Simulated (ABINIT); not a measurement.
# LiF (Griceite): a self-consistent loop beyond G0W0, cycle by cycle, part 5 of 5

Aim: iterate the self-energy on LiF (Griceite) and follow the gap from cycle to cycle.

ABINIT 10.8.3; PBE and many-body steps on it, plane waves. Known limits of the many-body steps: not at the basis limit.

So far. Step 26 (QSGW, cycle 8): Against the cycle before, the gap moves by −0.021 eV.

**28. Screening, 6×6×6 mesh, 80 bands, screening to 217.7 eV**

This step: RPA screening on PBE from quasiparticle energies and orbitals, plane waves, norm-conserving pseudopotentials.

File run.abi:

```
acell 3*1.0 Angstrom
rprim 
  -0.000000000000 2.014000000000 2.014000000000
  2.014000000000 -0.000000000000 2.014000000000
  2.014000000000 2.014000000000 -0.000000000000
ntypat 2
znucl 3 9
natom 2
typat 1 2
xred 
  0.000000000000 0.000000000000 0.000000000000
  0.500000000000 0.500000000000 0.500000000000
pp_dirpath "pseudos"
pseudos "Li.upf, F.upf"
ecut 36
ngkpt 6 6 6
nshiftk 1
shiftk 0 0 0
kptopt 1
chksymbreak 0
istwfk *1
occopt 1
irdwfk 1
optdriver 3
nband 80
ecuteps 8
inclvkb 2
awtr 1
symchi 1
irdqps 1
gwcalctyp 28
nqptdm 15
qptdm 
  0.1666666667 0.0000000000 0.0000000000
  0.3333333333 0.0000000000 0.0000000000
  0.5000000000 0.0000000000 0.0000000000
  0.1666666667 0.1666666667 0.0000000000
  0.3333333333 0.1666666667 0.0000000000
  0.5000000000 0.1666666667 0.0000000000
  -0.3333333333 0.1666666667 0.0000000000
  -0.1666666667 0.1666666667 0.0000000000
  0.3333333333 0.3333333333 0.0000000000
  0.5000000000 0.3333333333 0.0000000000
  -0.3333333333 0.3333333333 0.0000000000
  0.5000000000 0.5000000000 0.0000000000
  0.5000000000 0.3333333333 0.1666666667
  -0.3333333333 0.3333333333 0.1666666667
  -0.3333333333 0.5000000000 0.1666666667
indata_prefix "in"
outdata_prefix "out"
tmpdata_prefix "tmp"
```

File mrgscr.stdin:

```
2
merged
q0_SCR
out_SCR
1
```

Run with:

```
$ OMP_NUM_THREADS=1 mpirun -n 4 abinit run.abi > log; mrgscr < mrgscr.stdin
```

What it wrote:

```text
.Version 10.8.3 of ABINIT. v10.8.2 released Aug 2026.

 Symmetries : space group Fm -3 m (#225); Bravais cF (face-center cubic)
[... echo of the input left out ...]
== DATASET  1 ==================================================================
-   mpi_nproc: 4, omp_nthreads: 1 (-1 if OMP is not activated)

--- !DatasetInfo
iteration_state: {dtset: 1, }
dimensions: {natom: 2, nkpt: 16, mband: 80, nsppol: 1, nspinor: 1, nspden: 1, mpw: 1158, }
cutoff_energies: {ecut:  36.0, pawecutdg:  -1.0, }
[...]
q-point number  1        q = ( 0.166667, 0.000000, 0.000000) [r.l.u.]
--------------------------------------------------------------------------------
[... chi0 elements left out ...]
  Average fulfillment of the sum rule on Im[epsilon] for q-point    2 :    106.93  [%]

--------------------------------------------------------------------------------
  q-point number  2        q = ( 0.333333, 0.000000, 0.000000) [r.l.u.]
--------------------------------------------------------------------------------
[... chi0 elements left out ...]
  Average fulfillment of the sum rule on Im[epsilon] for q-point    3 :     98.30  [%]

 [... 13 further q-points ...]
```

It took 84 s on 4 MPI ranks of Intel Xeon Platinum 8175M at 2.50GHz (Skylake/Cascade Lake), shared host; peak memory 0.69 GiB; 5.6 min of CPU time.

Numbers from this step:

| Quantity | Value |
| --- | --- |
| plasma frequency | 29.05 eV |
| plane waves in the screening matrix | 113 |

This screening reads the quasiparticle levels of the cycle before.

**29. QSGW, cycle 9**

This step: QSGW on PBE, plane waves, norm-conserving pseudopotentials.

run.abi, as its differences from that of step 28:

```diff
@@ -23,12 +23,10 @@
 irdwfk 1
-optdriver 3
+optdriver 4
 nband 80
-ecuteps 8
-inclvkb 2
-awtr 1
-symchi 1
-irdqps 1
 gwcalctyp 28
-nqptdm 15
-qptdm 
+ecutsigx 36
+symsigma 0
+nkptgw 16
+kptgw 
+  0.0000000000 0.0000000000 0.0000000000
   0.1666666667 0.0000000000 0.0000000000
@@ -48,2 +46,24 @@
   -0.3333333333 0.5000000000 0.1666666667
+bdgw 
+  1 12
+  1 12
+  1 12
+  1 12
+  1 12
+  1 12
+  1 12
+  1 12
+  1 12
+  1 12
+  1 12
+  1 12
+  1 12
+  1 12
+  1 12
+  1 12
+ecuteps 8
+irdscr 1
+ppmodel 1
+irdqps 1
+rhoqpmix 0.3
 indata_prefix "in"
```

Run with:

```
$ OMP_NUM_THREADS=1 mpirun -n 4 abinit run.abi > log
```

What it wrote:

```text
.Version 10.8.3 of ABINIT. v10.8.2 released Aug 2026.

 Symmetries : space group Fm -3 m (#225); Bravais cF (face-center cubic)
[... echo of the input left out ...]
== DATASET  1 ==================================================================
-   mpi_nproc: 4, omp_nthreads: 1 (-1 if OMP is not activated)

--- !DatasetInfo
iteration_state: {dtset: 1, }
dimensions: {natom: 2, nkpt: 16, mband: 80, nsppol: 1, nspinor: 1, nspden: 1, mpw: 1158, }
cutoff_energies: {ecut:  36.0, pawecutdg:  -1.0, }
[...]
.  kptgw no:  3; Maximum DeltaE = (  -0.003  -0.030) for band index:  2
[...]
.  kptgw no: 15; Maximum DeltaE = (   0.004  -0.031) for band index:  2
.  kptgw no: 16; Maximum DeltaE = (   0.011   0.045) for band index:  1

== END DATASET(S) ==============================================================
================================================================================

 -outvars: echo values of variables after computation  --------
           etotal      0.0000000000E+00
            nband          80
             nkpt          16
          spgroup         225
 [... the other variables as echoed above ...]

 Calculation completed.
```

Elapsed: 11 min, on 4 MPI ranks; peak memory 0.82 GiB.

Numbers from this step:

* quasiparticle gap on the mesh: 15.29 eV
* gap of the density functional on the mesh: 9.115 eV
* k of the valence top: 0, 0, 0
* k of the conduction bottom: 0, 0, 0
* least direct quasiparticle gap on the computed points: 15.29 eV

Against the cycle before, the gap moves by −0.008 eV.

**30. Side by side**

Times are wall times on 4 MPI ranks of Intel Xeon Platinum 8175M at 2.50GHz (Skylake/Cascade Lake), shared host, good to a factor of about two. A run's time includes the screening step that it read.

| run | mesh | bands | screening cutoff (eV) | DFT gap (eV) | gap on the mesh (eV) | direct (eV) | ε∞ used | time |
| --- | --- | --- | --- | --- | --- | --- | --- | --- |
| G0W0 | 6×6×6 | 80 | 217.7 | 9.115 | 13.324 | 13.324 | 1.97 | 90 s |
| QSGW, cycle 1 | 6×6×6 | 80 | 217.7 | 9.115 | 14.064 | 14.064 | 1.97 | 12 min |
| QSGW, cycle 2 | 6×6×6 | 80 | 217.7 | 9.115 | 14.817 | 14.817 | 1.74 | 12 min |
| QSGW, cycle 3 | 6×6×6 | 80 | 217.7 | 9.115 | 15.165 | 15.165 | 1.72 | 12 min |
| QSGW, cycle 4 | 6×6×6 | 80 | 217.7 | 9.115 | 15.331 | 15.331 | 1.71 | 12 min |
| QSGW, cycle 5 | 6×6×6 | 80 | 217.7 | 9.115 | 15.372 | 15.372 | 1.71 | 12 min |
| QSGW, cycle 6 | 6×6×6 | 80 | 217.7 | 9.115 | 15.352 | 15.352 | 1.71 | 12 min |
| QSGW, cycle 7 | 6×6×6 | 80 | 217.7 | 9.115 | 15.321 | 15.321 | 1.71 | 13 min |
| QSGW, cycle 8 | 6×6×6 | 80 | 217.7 | 9.115 | 15.300 | 15.300 | 1.71 | 13 min |
| QSGW, cycle 9 | 6×6×6 | 80 | 217.7 | 9.115 | 15.292 | 15.292 | 1.71 | 13 min |

**31. Outcome**

| Quantity | Value |
| --- | --- |
| G0W0 | 13.324 eV |
| QSGW, cycle 1 | 14.064 eV |
| QSGW, cycle 2 | 14.817 eV |
| QSGW, cycle 3 | 15.165 eV |
| QSGW, cycle 4 | 15.331 eV |
| QSGW, cycle 5 | 15.372 eV |
| QSGW, cycle 6 | 15.352 eV |
| QSGW, cycle 7 | 15.321 eV |
| QSGW, cycle 8 | 15.300 eV |
| QSGW, cycle 9 | 15.292 eV |
| known limits | not at the basis limit |

Only the bands that the input lists are updated; the others, empty or deep, keep the functional's energies or take a rigid shift. QSGW ends at 15.29 eV, +1.97 eV from G0W0, after 9 cycles that took 1.8 h beside the first screening; the last moved the gap by 0.008 eV. Bands and cutoff are finite, so the gap is not at the basis limit. The miss can reach some tenths of an eV and take either sign; the mesh is an error of its own. In the updated screening the q = 0 part is built from Kohn-Sham bands under a rigid shift, the other q from the quasiparticle levels.

[Paths, hosts, dates, memory and timing lines, banners, echoed tables and standing remarks are left out of the program output.]

[Logs are printed without paths, hosts, clocks, repeated set-up lines and the standing remarks that a program may print on its own settings, such as how far it seeks lower states.]

[Runs of the session that timed out or met a known fault of the program may be left out.]

[Hosts, paths, dates, database ids (printed as entryN), source tags and the programs' standing remarks are cut or masked in the printed files.]

[G0W0 gaps are taken among the corrected bands and points alone; a level outside them can change the order at an edge.]

[Where the unnamed code stands beside ABINIT at settings called matched, ABINIT's density can come from a denser mesh and the files from another edition; pairs whose starting gaps differed by over 0.03 eV were left out, so agreement reads better than it is.]
